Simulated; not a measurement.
# Optical spectrum of BaZrO3, level by level, part 2 of 2

How far do the settings move the optical read-outs of BaZrO3?

DFT, PBE, plane-wave PAW, default files, scalar-relativistic, independent-particle optical response without local fields.

So far, electronic dielectric constant ε∞, mean over x, y and z (by symmetry where fewer were run): step 2 (spectrum, PBE, no local fields) 4.99; step 5 (static response on the run's mesh, 4×4×4, PBE, local fields) 4.83.

### 6. Sum at the mesh points, shifted, 6×6×6

How good is the plain sum over mesh points?

This step: DFT, PBE, plane-wave PAW, default files, scalar-relativistic, independent-particle optical response without local fields.

File input.yaml:

```yaml
crystal:
  lattice:
    - [4.19134, 0.0, 0.0]
    - [0.0, 4.19134, 0.0]
    - [0.0, 0.0, 4.19134]
  atoms:
    - { symbol: Ba, position: [0.0, 0.0, 0.0] }
    - { symbol: Zr, position: [0.5, 0.5, 0.5] }
    - { symbol: O, position: [0.5, 0.5, 0.0] }
    - { symbol: O, position: [0.5, 0.0, 0.5] }
    - { symbol: O, position: [0.0, 0.5, 0.5] }
kpoints:
  mp_grid: { grid: [5, 5, 5] }
scf:
  occupations: { method: fixed }
hamiltonian:
  xc: pbe
  pseudopotentials: { kind: paw }
output:
  optics:
    e_range: [0, 25]
    de: 0.05
    sigma: 0.1
    nscf_kmesh: { grid: [6, 6, 6], shift: [0.5, 0.5, 0.5] }
    kdotp_interpolation: "off"
    bands: auto
```

On the command line:

```sh
$ dft run input.yaml --threads 2 --pin off --max-ram 5120MiB --backend cpu --events-out ev --progress --plain --runs-dir out
```

Numbers of over 12 decimals in the logs are rounded to 6 here.

The log of the run:

```text
[...]
Crystal: 5 atoms, lattice volume = 73.631 Å³
Basis set: ecut = 420 eV, 1419 PW (Γ)
Bands: 25, of which v1, the nominal top of the filled ones, is band 20 counted from 1 (19 counted from 0)
[...]
k-points: 10 of 125
[...]
SCF 1 converged in 10 iterations: F = -11844.669869 eV  dr2 = 7.91e-14
[...]
SCF converged after 10 iterations
Free energy (F): -11844.669869 eV
[...]
Fermi energy:    9.724840 eV
[...]
(head of the table of spectra)
# eps_inf(xx yy zz) = 4.978240 4.978240 4.978240
# eps_inf_bands = all
# eps_inf_summed_bands(xx yy zz) = 4.952900 4.952900 4.952900
# eps_inf_completed(xx yy zz) = 4.978240 4.978240 4.978240
# k_sum = mesh_points (output.optics.kdotp_interpolation: off)
# eps_inf_relative_error = 0.0072
# f_sum_n_eff(xx yy zz) = 32.462388 32.462388 32.462388 of n_electrons = 40.000000
# f_sum_n_eff_momentum_only(xx yy zz) = 29.307477 29.307477 29.307477
# n_bands = 87
# n_bands_set_by = photon_energy
# valid_up_to_ev = 42.442619
# evaluated_top_ev = 92.950000
# all_electron_strengths = true
# band_completion = completed
# lanczos_steps = 8
# wanted_up_to_ev = 35.579620
```

It took 7.3 s on 2 threads of Arm Neoverse V1, shared host; peak memory 0.36 GiB.

Read-outs, printed or worked out from the files:

| Property | Result |
| --- | --- |
| electronic dielectric constant ε∞, mean over x, y and z (by symmetry where fewer were run) | 4.978 |
| least direct gap on the mesh | 3.930 eV |
| bands summed | 87 |
| spectra valid up to | 42.44 eV |
| electrons in the f-sum | 32.46 |

The sum runs over mesh points 0.25 Å⁻¹ apart with no interpolation, so peaks are partly noise of the mesh and static values carry its error.

The Im ε has structure finer than the step of the table below, so its rows give means over 1 eV, whole bins alone (the curve runs from 0 to 25 eV). Peaks (eV: height): base run 6.3: 9.44, 8.0: 8.03, 9.4: 7.19, 19.0: 4.70; sum at the mesh points, shifted, 6×6×6 5.5: 11.9, 6.4: 8.87, 6.8: 7.03, 7.8: 8.98, 8.3: 10.7, 8.8: 6.48, 9.5: 8.88.

The runs together. The Im ε by photon energy; means over each step:

| photon energy (eV) | base run | sum at the mesh points, shifted, 6×6×6 |
| --- | --- | --- |
| 2 | 0 | 0 |
| 3 | 0.0113 | 0 |
| 4 | 1.05 | 1.30 |
| 5 | 3.62 | 3.26 |
| 6 | 6.78 | 6.73 |
| 7 | 3.37 | 3.27 |
| 8 | 5.89 | 6.37 |
| 9 | 5.38 | 4.89 |
| 10 | 5.56 | 5.98 |
| 11 | 2.76 | 2.43 |
| 12 | 1.39 | 1.50 |
| 13 | 0.927 | 0.990 |
| 14 | 0.902 | 0.857 |
| 15 | 0.730 | 0.807 |
| 16 | 1.86 | 1.80 |
| 17 | 2.85 | 2.83 |
| 18 | 3.68 | 3.76 |
| 19 | 3.34 | 3.27 |
| 20 | 1.39 | 1.38 |
| 21 | 1.59 | 1.63 |
| 22 | 1.03 | 0.931 |
| 23 | 0.638 | 0.761 |
| 24 | 0.491 | 0.386 |

ε∞ hardly moves (4.986 to 4.978) and the least direct gap goes from 3.43 to 3.93 eV, in 15 % of the base run's time.

### 7. Static response, LDA

Perturbation theory gives the static response with local fields and the functional's kernel, and it needs no empty bands.

This step: DFT, LDA, plane-wave PAW, default files, scalar-relativistic, static field response by perturbation theory with local fields.

input.yaml, the sections that differ from step 6:

```yaml
hamiltonian:
  xc: lda
  pseudopotentials: { kind: paw }
dielectric: {}
# crystal, kpoints, scf: as in step 6
# output: removed
```

The log of the run:

```text
[...]
Crystal: 5 atoms, lattice volume = 73.631 Å³
Basis set: ecut = 420 eV, 1419 PW (Γ), exchange–correlation on 60×60×60 points (8 copies of the dense FFT grid, shifted against one another)
Bands: 25, of which v1, the nominal top of the filled ones, is band 20 counted from 1 (19 counted from 0)
[...]
k-points: 18 of 125 (irreducible under 8 space group operations, time reversal used)
[...]
SCF 1 converged in 8 iterations: F = -11532.352205 eV  dr2 = 1.59e-11
[...]
Bands: 21, of which v1, the nominal top of the filled ones, is band 20 counted from 1 (19 counted from 0)
k-points: 10 of 216
[...]
SCF 1 converged in 4 iterations: F = -11532.350638 eV  dr2 = 1.91e-8
[...]
SCF converged after 8 iterations
Free energy (F): -11532.352205 eV
[...]
Fermi energy:    9.336965 eV
[...]
ε∞ (high-frequency dielectric tensor):
[...]
solved inside a basis spanned on kpoints, on 6×6×6 k-points, its susceptibility summed on 10×10×10: ε∞ is read to err by 1.7e-2, Z* by 3.3e-2 e (field_mesh: kpoints solves on kpoints); Z* is corrected for what the basis lacks
```

Elapsed: 20 s, on 2 threads; peak memory 0.49 GiB.

Numbers from this step:

```
electronic dielectric constant ε∞, mean over x, y and z (by symmetry where fewer were run) : 4.910
```

ε∞ with local fields:

```
4.91 0.00 0.00
0.00 4.91 0.00
0.00 0.00 4.91
```

Diagonal elements. Born, by row:

| atom | Z*xx (e) | Z*yy (e) | Z*zz (e) |
| --- | --- | --- | --- |
| Ba1 | 2.732 | 2.732 | 2.732 |
| Zr2 | 6.089 | 6.089 | 6.089 |
| O3 | -2.014 | -2.014 | -4.792 |
| O4 | -2.014 | -4.792 | -2.014 |
| O5 | -4.792 | -2.014 | -2.014 |

The ε∞ with local fields is isotropic, 4.91.

### 8. Cost and result

Missteps, static runs and runs along another axis are left out of this table.

Times are for 2 threads of Arm Neoverse V1, shared host. The runs compared:

| no. | run | electronic dielectric constant ε∞, mean over x, y and z (by symmetry where fewer were run) | least direct gap on the mesh (eV) | time | memory (GiB) |
| --- | --- | --- | --- | --- | --- |
| 1 | spectrum | 4.986 | 3.435 | 49 s | 0.93 |
| 2 | coarser mesh, 2×2×2 | 4.990 | 3.435 | 27 s | 0.66 |
| 3 | functional r2SCAN | 4.492 | 3.973 | 64 s | 1.1 |
| 4 | sum at the mesh points, shifted, 6×6×6 (k not converged) | 4.978 | 3.930 | 7.3 s | 0.36 |

### 9. Summary of results

- electronic dielectric constant ε∞, mean over x, y and z (by symmetry where fewer were run) (independent particles): 4.99
- absorption onset, first axis (α over 10⁴ cm⁻¹, or the direct gap if that lies higher): 3.49 eV
- main peak of Im epsilon, first axis: 6.29 eV
- photocurrent from vertical transitions in a film 500 nm thick on a perfect mirror (two passes), AM1.5G, no front reflection, all carriers collected: 0.445 mA/cm²
- electronic dielectric constant ε∞, mean over x, y and z (by symmetry where fewer were run) (static response on the run's mesh, 4×4×4): 4.83
- electronic dielectric constant ε∞, mean over x, y and z (by symmetry where fewer were run) (static response, LDA): 4.91

In words: ε∞ moves most in “functional r2SCAN” (-10 %). It changes by under 1 % in “sum at the mesh points, shifted, 6×6×6” and “coarser mesh, 2×2×2”. The absorption coefficient passes 10⁴ cm⁻¹ at 3.49 eV, in the ultraviolet, so the visible is passed. With local fields and the functional's kernel the static response is 4.83 against 4.99 for independent particles (-3 %). Across the runs of step 8 the electronic dielectric constant ε∞, mean over x, y and z (by symmetry where fewer were run) runs from 4.49 (functional r2SCAN) to 4.99 (coarser mesh, 2×2×2), while the wall time spans a factor of 8.7. In the base spectrum excitons and phonon-assisted transitions are missing, and so are local fields; PBE gaps are as a rule too small, which pulls the onset down and ε∞ up. In the base run ε includes the program's bounded estimate of what the bands above those summed add. Spin-orbit coupling is left out although heavy atoms are present.

[Logs are printed without paths, hosts, clocks, repeated set-up lines and the standing remarks that a program may print on its own settings, such as how far it seeks lower states.]

[Hosts, paths, dates, database ids (printed as entryN), source tags and the programs' standing remarks are cut or masked in the printed files.]
